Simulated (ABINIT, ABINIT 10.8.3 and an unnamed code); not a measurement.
**CaC2 (R-3m): one GW calculation in two programs**

Wanted: a cross-check of GW on CaC2 (R-3m) between programs and kinds of potentials.

Main program and level: ABINIT 10.8.3 and the unnamed code; PBEsol and many-body steps on it, plane waves.

Most raw output is cut from this account.

### 1. Set-up

The structure is trigonal, space group R-3m (No. 166). The conventional cell has a = 3.889 Å, b = 3.889 Å, c = 11.862 Å, α = 90.00°, β = 90.00°, γ = 120.00°. Ca has 6 C at 2.62 Å nearest. C has 1 C at 1.26 Å and 3 Ca at 2.62 Å nearest. Farther neighbours are not listed.

The cell and positions are those that the Materials Project relaxed with its own functionals (PBE, PBE+U or r2SCAN), kept fixed.

### 2. Empty states on the mesh, 4×4×4 mesh, 134 bands

This step: ABINIT 10.8.3; DFT, PBEsol, plane waves, norm-conserving pseudopotentials.

The sums over transitions need many empty states on a uniform mesh; this step solves for them.

The input, run.abi:

```
acell 3*1.0 Angstrom
rprim 
  1.944397984288 1.122598699617 3.953874776707
  -1.944397984288 1.122598699617 3.953874776707
  -0.000000000000 -2.245197399304 3.953874776686
ntypat 2
znucl 20 6
natom 3
typat 1 2 2
xred 
  0.000000000000 0.000000000000 0.000000000000
  0.552915000000 0.552915000000 0.552915000000
  0.447085000000 0.447085000000 0.447085000000
pp_dirpath "pseudos"
pseudos "Ca.upf, C.upf"
ecut 37
ngkpt 4 4 4
nshiftk 1
shiftk 0 0 0
kptopt 1
chksymbreak 0
irdden 1
istwfk *1
nband 134
prtvol 0
optdriver 6
gwr_task "HDIAGO"
paral_kgb 0
occopt 1
indata_prefix "in"
outdata_prefix "out"
tmpdata_prefix "tmp"
```

Command:

```bash
$ OMP_NUM_THREADS=1 mpirun -n 4 abinit run.abi > log
```

4 MPI ranks of Arm Neoverse N1, shared host.

Numbers from this step:

| Property | Result |
| --- | --- |
| gap | 2.585 eV |
| k of the valence top | 0.5, 0.5, 0.5 |
| k of the conduction bottom | 0.5, 0.5, 0 |
| least direct gap | 3.890 eV |
| k points computed | 13 |
| lowest point of the top converged band, above the valence top | 90.2000 eV |

On this mesh the gap is 2.585 eV.

The density comes from a self-consistent run that is not shown.

### 3. Screening, 4×4×4 mesh, 56 bands, screening to 114.3 eV

The RPA dielectric matrix is built and inverted for each q.

This step: RPA screening on PBEsol, plane waves, norm-conserving pseudopotentials.

run.abi, as its differences from that of step 2:

```diff
@@ -21,10 +21,11 @@
 chksymbreak 0
-irdden 1
 istwfk *1
-nband 134
-prtvol 0
-optdriver 6
-gwr_task "HDIAGO"
-paral_kgb 0
 occopt 1
+irdwfk 1
+optdriver 3
+nband 56
+ecuteps 4.2
+inclvkb 2
+awtr 1
+symchi 1
 indata_prefix "in"
```

Numbers from this step:

```
ε∞ with local fields, on this mesh, along the program's q direction : 3.796
the same without local fields                                       : 4.705
plasma frequency                                                    : 21.89 eV
plane waves in the screening matrix                                 : 139
```

Local fields lower ε∞ by 19 %.

### 4. ABINIT, norm-conserving, Godby-Needs plasmon pole

The self-energy is evaluated for the states that the input lists, and the levels follow from it, in one-shot runs by the linearised quasiparticle equation.

This step: G0W0 on PBEsol, plane waves, norm-conserving pseudopotentials.

run.abi, as its differences from that of step 3:

```diff
@@ -24,8 +24,19 @@
 irdwfk 1
-optdriver 3
+optdriver 4
 nband 56
+gwcalctyp 0
+ecutsigx 37
+symsigma 1
+nkptgw 3
+kptgw 
+  0.5000000000 0.5000000000 0.5000000000
+  0.5000000000 0.5000000000 0.0000000000
+  0.0000000000 0.0000000000 0.0000000000
+bdgw 
+  7 11
+  8 11
+  8 11
 ecuteps 4.2
-inclvkb 2
-awtr 1
-symchi 1
+irdscr 1
+ppmodel 1
 indata_prefix "in"
```

This step gave:

```yaml
g0w0_gap_on_the_points_computed: 4.575 eV
starting_gap_on_the_mesh: 2.585 eV
k_of_the_valence_top: 0.5, 0.5, 0.5
k_of_the_conduction_bottom: 0.5, 0.5, 0
z_at_the_valence_top: 0.777
z_at_the_conduction_bottom: 0.815
least_direct_g0w0_gap_on_the_computed_points: 5.955 eV
```

The gap on the mesh goes from 2.59 eV to 4.57 eV, a correction of +1.99 eV.

### 5. Screening, 4×4×4 mesh, 56 bands, screening to 114.3 eV

This step: RPA screening on PBEsol, plane waves, norm-conserving pseudopotentials.

run.abi, as its differences from that of step 4:

```diff
@@ -24,19 +24,14 @@
 irdwfk 1
-optdriver 4
+optdriver 3
 nband 56
-gwcalctyp 0
-ecutsigx 37
-symsigma 1
-nkptgw 3
-kptgw 
-  0.5000000000 0.5000000000 0.5000000000
-  0.5000000000 0.5000000000 0.0000000000
-  0.0000000000 0.0000000000 0.0000000000
-bdgw 
-  7 11
-  8 11
-  8 11
 ecuteps 4.2
-irdscr 1
-ppmodel 1
+inclvkb 2
+awtr 1
+symchi 1
+gwcalctyp 2
+nfreqre 16
+freqremax 40 eV
+nfreqim 8
+spmeth 1
+nomegasf 120
 indata_prefix "in"
```

This step gave:

- ε∞ with local fields, on this mesh, along the program's q direction: 3.809
- the same without local fields: 4.726
- plasma frequency: 21.89 eV
- plane waves in the screening matrix: 139

### 6. ABINIT, norm-conserving, contour deformation

This step: G0W0 on PBEsol, plane waves, norm-conserving pseudopotentials.

run.abi, as its differences from that of step 5:

```diff
@@ -24,14 +24,18 @@
 irdwfk 1
-optdriver 3
+optdriver 4
 nband 56
+gwcalctyp 2
+ecutsigx 37
+symsigma 1
+nkptgw 3
+kptgw 
+  0.5000000000 0.5000000000 0.5000000000
+  0.5000000000 0.5000000000 0.0000000000
+  0.0000000000 0.0000000000 0.0000000000
+bdgw 
+  7 11
+  8 11
+  8 11
 ecuteps 4.2
-inclvkb 2
-awtr 1
-symchi 1
-gwcalctyp 2
-nfreqre 16
-freqremax 40 eV
-nfreqim 8
-spmeth 1
-nomegasf 120
+irdscr 1
 indata_prefix "in"
```

Numbers from this step:

* G0W0 gap on the points computed: 4.541 eV
* starting gap on the mesh: 2.585 eV
* k of the valence top: 0.5, 0.5, 0.5
* k of the conduction bottom: 0.5, 0.5, 0
* Z at the valence top: 0.753
* Z at the conduction bottom: 0.794
* least direct G0W0 gap on the computed points: 5.877 eV

Against G0W0 in ABINIT (4×4×4 mesh, 56 bands, screening to 114.3 eV, Godby-Needs plasmon pole), the gap moves by −0.034 eV.

### 7. The unnamed code, norm-conserving, Godby-Needs plasmon pole

This step: unnamed code; G0W0 on PBEsol, plane waves, norm-conserving pseudopotentials.

Now the one-shot GW correction: screening in the RPA, then the self-energy of the levels asked for.

The input, input.yaml:

```yaml
crystal:
  lattice:
    - [1.9443979843, 1.1225986996, 3.9538747767]
    - [-1.9443979843, 1.1225986996, 3.9538747767]
    - [0.0, -2.2451973993, 3.9538747767]
  atoms:
    - { symbol: Ca, position: [0.0, 0.0, 0.0] }
    - { symbol: C, position: [0.552915, 0.552915, 0.552915] }
    - { symbol: C, position: [0.447085, 0.447085, 0.447085] }
kpoints:
  mp_grid: { grid: [4, 4, 4] }
hamiltonian:
  xc: pbesol
  pseudopotentials: { kind: nc, accuracy: standard }
scf:
  occupations: { method: fixed }
gw:
  n_empty_bands: 47
  ecut_chi: 114.29
  qp_bands: [v2, c2]
  qp_kpoints: [[0.5, 0.5, 0.5], [0.5, 0.5, 0.0], [0.0, 0.0, 0.0]]
  screening: { model: godby_needs }
  pair_densities: pseudo
  plasmon_pole_fit_frequency: 21.8928
basis:
  ecutwfc: 1006.82
```

Command:

```bash
$ dft run input.yaml --threads 4 --pin off --max-ram 7372MiB --backend cpu --events-out ev --progress --plain --runs-dir out
```

It took 12 s on 4 threads; peak memory 0.51 GiB.

This step gave:

- G0W0 gap on the points computed: 4.622 eV
- starting gap on the mesh: 2.584 eV
- Z at the valence top: 0.7754
- Z at the conduction bottom: 0.8129
- k of the valence top: -0.5, -0.5, -0.5
- k of the conduction bottom: 0, -0.5, -0.5
- gap by the linearised equation: 4.638 eV

Against G0W0 in ABINIT (4×4×4 mesh, 56 bands, screening to 114.3 eV, Godby-Needs plasmon pole), the gap moves by +0.047 eV.

### 8. The unnamed code, PAW, contour deformation

This step: G0W0 on PBEsol, plane waves, PAW.

input.yaml, the sections that differ from step 7:

```yaml
hamiltonian:
  xc: pbesol
gw:
  n_empty_bands: 47
  ecut_chi: 114.29
  qp_bands: [v2, c2]
  qp_kpoints: [[0.5, 0.5, 0.5], [0.5, 0.5, 0.0], [0.0, 0.0, 0.0]]
  screening: { model: contour_deformation }
# crystal, kpoints, scf: as in step 7
# basis: removed
```

The job ended after 5.5 s (4 threads; peak memory 0.43 GiB; 19 s of CPU time).

This step gave:

- G0W0 gap on the points computed: 4.606 eV
- starting gap on the mesh: 2.594 eV
- Z at the valence top: 0.7554
- Z at the conduction bottom: 0.7968
- k of the valence top: -0.5, -0.5, -0.5
- k of the conduction bottom: 0, -0.5, -0.5
- gap by the linearised equation: 4.637 eV

Against G0W0 in ABINIT (4×4×4 mesh, 56 bands, screening to 114.3 eV, contour deformation), the gap moves by +0.065 eV.

### 9. The unnamed code, norm-conserving, contour deformation

This step: G0W0 on PBEsol, plane waves, norm-conserving pseudopotentials.

input.yaml, as its differences from that of step 8:

```diff
@@ -13,2 +13,3 @@
   xc: pbesol
+  pseudopotentials: { kind: nc, accuracy: standard }
 scf:
@@ -21 +22,4 @@
   screening: { model: contour_deformation }
+  pair_densities: pseudo
+basis:
+  ecutwfc: 1006.82
```

Wall time 12 s (4 threads); peak memory 0.52 GiB; 46 s of CPU time.

This step gave:

- G0W0 gap on the points computed: 4.593 eV
- starting gap on the mesh: 2.584 eV
- k of the valence top: -0.5, -0.5, -0.5
- k of the conduction bottom: 0, -0.5, -0.5
- gap by the linearised equation: 4.622 eV

Against G0W0 in ABINIT (4×4×4 mesh, 56 bands, screening to 114.3 eV, contour deformation), the gap moves by +0.052 eV.

### 10. Side by side

Times are wall times on the hardware named with each run, good to a factor of about two.

```tsv
run	mesh	bands	screening cutoff (eV)	DFT gap (eV)	gap on the mesh (eV)	direct (eV)	ε∞ used	time
ABINIT, norm-conserving, Godby-Needs plasmon pole	4×4×4	56	114.3	2.585	4.575	5.955	3.80	-
ABINIT, norm-conserving, contour deformation	4×4×4	56	114.3	2.585	4.541	5.877	3.81	-
unnamed code, norm-conserving, Godby-Needs plasmon pole	4×4×4	56	114.29	2.584	4.622	-	3.62	12 s
unnamed code, PAW, contour deformation	4×4×4	56	114.29	2.594	4.606	-	3.63	5.5 s
unnamed code, norm-conserving, contour deformation	4×4×4	56	114.29	2.584	4.593	-	3.62	12 s
```

### 11. What came out

```yaml
abinit_norm_conserving_godby_needs_plasmon_pole: 4.575 eV
abinit_norm_conserving_contour_deformation: 4.541 eV
dft_norm_conserving_godby_needs_plasmon_pole: 4.622 eV
dft_paw_contour_deformation: 4.606 eV
dft_norm_conserving_contour_deformation: 4.593 eV
known_limits: not at the basis limit
```

What this shows: unnamed code, norm-conserving, Godby-Needs plasmon pole lies +0.047 eV from ABINIT, norm-conserving, Godby-Needs plasmon pole; the starts differ by −0.001 eV and the shifts by +0.048 eV. The unnamed code solves the quasiparticle equation for its root while ABINIT linearises it; linearised, the unnamed code gives 4.638 eV, +0.063 eV from ABINIT. The unnamed code, PAW, contour deformation lies +0.065 eV from ABINIT, norm-conserving, contour deformation; the starts differ by +0.009 eV and the shifts by +0.056 eV. The unnamed code solves the quasiparticle equation for its root while ABINIT linearises it; linearised, the unnamed code gives 4.637 eV, +0.096 eV from ABINIT. The unnamed code, norm-conserving, contour deformation lies +0.052 eV from ABINIT, norm-conserving, contour deformation; the starts differ by −0.001 eV and the shifts by +0.053 eV. The unnamed code solves the quasiparticle equation for its root while ABINIT linearises it; linearised, the unnamed code gives 4.622 eV, +0.081 eV from ABINIT. Rows with PAW differ in potentials and in the treatment of core-valence exchange; only pairs with norm-conserving files and the same frequency model test the programs themselves. The unnamed code builds its density on the GW mesh itself and its time holds the whole chain; ABINIT read a density from a denser mesh. Bands and cutoff are finite, so the gap is not at the basis limit. The miss can reach some tenths of an eV and take either sign; the mesh is an error of its own. In the G0W0 runs levels were corrected at 3 k points alone, so a gap called «on the mesh» is the least over those, and an edge elsewhere would be missed.

[Paths, hosts, dates, memory and timing lines, banners, echoed tables and standing remarks are left out of the program output.]

[Logs are printed without paths, hosts, clocks, repeated set-up lines and the standing remarks that a program may print on its own settings, such as how far it seeks lower states.]

[Runs of the session that timed out or met a known fault of the program may be left out.]

[Hosts, paths, dates, database ids (printed as entryN), source tags and the programs' standing remarks are cut or masked in the printed files.]

[G0W0 gaps are taken among the corrected bands and points alone; a level outside them can change the order at an edge.]

[Where the unnamed code stands beside ABINIT at settings called matched, ABINIT's density can come from a denser mesh and the files from another edition; pairs whose starting gaps differed by over 0.03 eV were left out, so agreement reads better than it is.]
